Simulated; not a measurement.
# V_O (site 2) in TiAl2O5 (Cmcm), charge +1, part 2 of 2

How does the lattice of TiAl2O5 (Cmcm) respond to V_O (site 2) at charge +1, and which states lie at the filling edge? The model is a cell of 256 host atoms with 1 O taken out.

Plane-wave PAW DFT, PBEsol; relaxation and single points of a defect supercell at fixed charge in a uniform background.

So far: The starting structure; Geometry, PBEsol.

## (2) Geometry, PBEsol (continued)

Level of this step: plane-wave PAW DFT, PBEsol; relaxation of all atoms of a defect supercell at fixed charge in a uniform background.

The steps of the relaxation:

```tsv
step	energy less that of the first step (eV)	largest force component (eV/Å)
1	0.0000	2.6635
2	-2.3037	1.1464
3	-3.3043	0.2151
4	-3.3293	0.0632
5	-3.3309	0.0202
6	-3.3310	0.0076
```

The atoms that moved most (Å, from the sites as typed, ahead of the random displacement, the mean shift of all atoms taken out):

```tsv
atom	dx	dy	dz	length
Al20	0.000	-0.111	0.124	0.166
O161	-0.085	0.074	-0.083	0.140
O35	0.085	0.074	-0.083	0.140
O51	0.047	0.032	0.115	0.128
O112	-0.047	0.032	0.115	0.128
Al149	0.113	0.036	-0.008	0.119
Al23	-0.113	0.035	-0.008	0.119
O57	0.000	0.061	0.053	0.080
```

The largest force component ends at 0.0076 eV/Å, within the tolerance of 0.01 eV/Å. The energy fell by 3.33 eV, counted from the randomly displaced start.

Neighbours of the ideal centre at the end:

```tsv
atom	distance (Å)
Al23	1.974
Al149	1.977
Al20	2.158
Ti2	2.178
O35	2.364
O161	2.365
O51	2.444
O112	2.446
O57	2.482
```

## (3) Single point on the relaxed structure

This run also reports how far each state near the gap is spread, and the spin density at the nuclei.

qp1_M1.point/input.yaml reads:

```yaml
crystal:
  checkpoint: "../qp1_M1.relax_smeared.run"
  host: checkpoint
total_charge: 1
basis:
  ecutwfc: 420
  xc_grid: 2
hamiltonian:
  xc: pbesol
kpoints:
  mp_grid: { grid: [1, 1, 1] }
magnetization:
  spin_polarized: true
  initial_magnetization: 1
  spin_locking: { lock_magnetization: hard }
scf:
  occupations: { method: fermi_dirac, width: 0.01 }
  max_iter: 80
output:
  forces: true
  eigenvalues: true
  charged_corrections:
    epsilon: [4.04, 4.01, 4.42]
    static_epsilon: [10.47, 9.5, 23.16]
    defect_position: [0.622804, 0.405227, 0.344773]
  eigenstates: { localisation: true }
  populations: true
  efg: {}
  band_densities: [{ bands: [v1, v1] }, { bands: [c1, c1] }]
  write_density: true
  write_potential: true
  volumetric_format: npy
  elf: true
checkpoint:
  read: "../qp1_M1.relax_smeared.run"
  write: "../qp1_M1.point.run"
  compress: false
  write_wavefunctions: false
  write_every: 100000
```

Started as:

```bash
$ dft run input.yaml --threads 12 --pin off --max-ram 56524MiB --backend cuda --events-out ev --progress --plain --runs-dir out --max-vram 78GiB
```

Numbers of over 12 decimals in the logs are rounded to 6 here.

The program printed:

```text
crystal.checkpoint: the structure is that of <dir>, a `relax` run, at its step 6: its result, under pbesol at a charge of 1 e; 255 atoms read, 0 with a starting moment; crystal.structure_sha256 for th [...]
[...]
Crystal: 255 atoms, lattice volume = 2601.943 Å³
Basis set: ecut = 420 eV, 50855 PW (Γ), exchange–correlation on 180×288×270 points (8 copies of the dense FFT grid, shifted against one another)
[...]
SCF iter   1: F=—  HF=-202296.492967 eV  |F-HF|=—  |Δ(HF+E_count)|=         —  Δρ=7.48e-7 (↑7.48e-7 ↓7.36e-7)  dr2=6.48e-8  dr2_m=1.35e-10  M=1.000 μB ∫|m|=1.058 μB  β_m=0.30  ethr=1.34e-11  ⟨swp⟩=5.0 [...]
[...]
SCF iter   2: F=-202296.492967 eV  HF=-202296.492967 eV  |F-HF|=1.98e-9  |Δ(HF+E_count)|=   2.91e-9  Δρ=4.46e-7 (↑4.40e-7 ↓4.46e-7)  dr2=2.82e-8  dr2_m=6.13e-11  M=1.000 μB ∫|m|=1.058 μB  ethr=4.23e-1 [...]
SCF 1 converged in 2 iterations: F = -202296.492967 eV  dr2 = 2.82e-8
[...]
SCF converged after 2 iterations
[...]
spilling = 0.006235 (of n_electrons = 1529.000000)
--- Band densities, each state counted as filled ---
[...]
```

The job ended after 23 s (1 × NVIDIA GB200 with 12 threads of Arm Neoverse V2, shared host; peak memory 3.8 GiB; 3.1 min of CPU time).

States next to the filling edge at the first k-point, on the run's own zero (eigenstates.tsv). The participation number counts the atoms that a state is spread over, of 255; bands count from 0.

```tsv
spin	band	energy (eV)	occupation	participation	largest share on	share
down	758	6.437	1.00	99.4	O160	0.02
down	759	6.452	1.00	94.7	O249	0.03
down	760	6.463	1.00	91.4	O238	0.02
down	761	6.489	1.00	85.8	O121	0.03
down	762	6.492	1.00	85.8	O122	0.03
down	763	6.788	1.00	142.4	O237	0.01
down	764	9.831	0.00	48.6	Ti134	0.04
down	765	9.977	0.00	18.9	Ti2	0.10
down	766	10.001	0.00	18.7	Ti5	0.11
down	767	10.013	0.00	29.4	Ti134	0.09
down	768	10.020	0.00	25.2	Ti4	0.09
up	759	6.451	1.00	94.7	O249	0.03
up	760	6.462	1.00	91.2	O238	0.02
up	761	6.489	1.00	85.7	O121	0.03
up	762	6.491	1.00	85.7	O122	0.03
up	763	6.787	1.00	142.0	O237	0.01
up	764	9.325	1.00	14.0	Ti2	0.15
up	765	9.819	0.00	47.8	Ti5	0.04
up	766	9.981	0.00	23.3	Ti5	0.08
up	767	9.999	0.00	28.2	Ti5	0.07
up	768	10.011	0.00	23.6	Ti134	0.11
up	769	10.016	0.00	36.4	Ti134	0.05
```

Under PBEsol at the zone centre alone, the highest filled state is spin up, spread over 14 of 255 atoms, and the lowest empty one, 0.49 eV above it, is spin up, spread over 48 of 255 atoms.

The largest moments in the atoms' spheres: Ti2 0.08, Ti3 0.03, Ti194 0.03, Ti5 0.02, Ti135 0.02, O161 0.02 μB.

Isotropic hyperfine couplings from the contact spin densities (Fermi contact term with core polarisation, no dipolar part), the largest:

```tsv
atom	isotope	distance from the centre (Å)	contact spin density (e/Å³)	A (MHz)
Al23	27Al	1.97	0.569	98.3
Al149	27Al	1.98	0.568	98.2
O161	17O	2.37	0.319	-28.6
O35	17O	2.36	0.319	-28.6
O51	17O	2.44	0.246	-22.1
O112	17O	2.45	0.245	-22.0
O41	17O	3.96	0.208	-18.6
Al14	27Al	5.61	0.0650	11.2
O59	17O	2.85	0.117	-10.5
O120	17O	2.85	0.117	-10.5
```

From the caveats of place-levels on the PBEsol run of this state at the zone centre alone, each cut to its opening words:

- charge +1 (1 μB): it parts from the run at its places by a charge that spreads by about 2.3 Å along one vector (1.1 Å or more is wide), by its potential at epsilon [4.04, 4.01, [...]
- charge +1 (1 μB): its only k-point is the zone centre, where a defect's energies can be off by tenths of an eV or more
- charge +1 (1 μB): flagged: stability check not made

## (4) Results

```yaml
charge: +1
total_moment: 1.00 μB, locked in the input
energy_gained_in_the_first_finished_relaxation_of_this_state_as_set_up: 3.33 eV, from the randomly displaced start
largest_displacement_from_the_ideal_sites: 0.17 Å
atoms_nearest_to_the_centre: Al 1.97, Al 1.98, Al 2.16, Ti 2.18, O 2.36, O 2.37 Å
highest_filled_state_at_the_first_k_point: spin up, spread over 14 of 255 atoms
lowest_empty_state_at_the_first_k_point: 0.49 eV above it, spin up, spread over 48 of 255 atoms
largest_contact_hyperfine_coupling: 98 MHz (27Al, Al23)
```

What this shows: At charge +1 the cell relaxes by 3.33 eV from its start (a figure that depends in part on that start) in its first finished relaxation; after the last one (PBEsol) atoms stand up to 0.17 Å from the ideal sites; at the first k-point the highest filled state is spread over 14 of 255 atoms and the lowest empty one lies 0.49 eV above it. place-levels (PBEsol) holds charge +1 at 1 μB. The energy fell by 3.331 eV from the randomly displaced start; against the sites as typed, Al20 ends farthest off, by 0.17 Å, once the mean shift is taken out. Against a neutral run at the same places, place-levels reads the difference in charge as wide (2.33 Å where it is widest against the cell, wide from 1.10 Å); the carrier so read can be that of either run. Keep in mind: PBEsol makes the gap too small and tends to spread out bound carriers.

[Logs are printed without paths, hosts, clocks, repeated set-up lines and the standing remarks that a program may print on its own settings, such as how far it seeks lower states.]

[Hosts, paths, dates, database ids (printed as entryN), source tags and the programs' standing remarks are cut or masked in the printed files.]

[A defect's name tells the site on which it was built; relaxed atoms can leave that site.]

[For some hosts the program warned that the k-mesh of the response run may be too coarse for force constants and the static dielectric constant; such warnings are not shown here.]
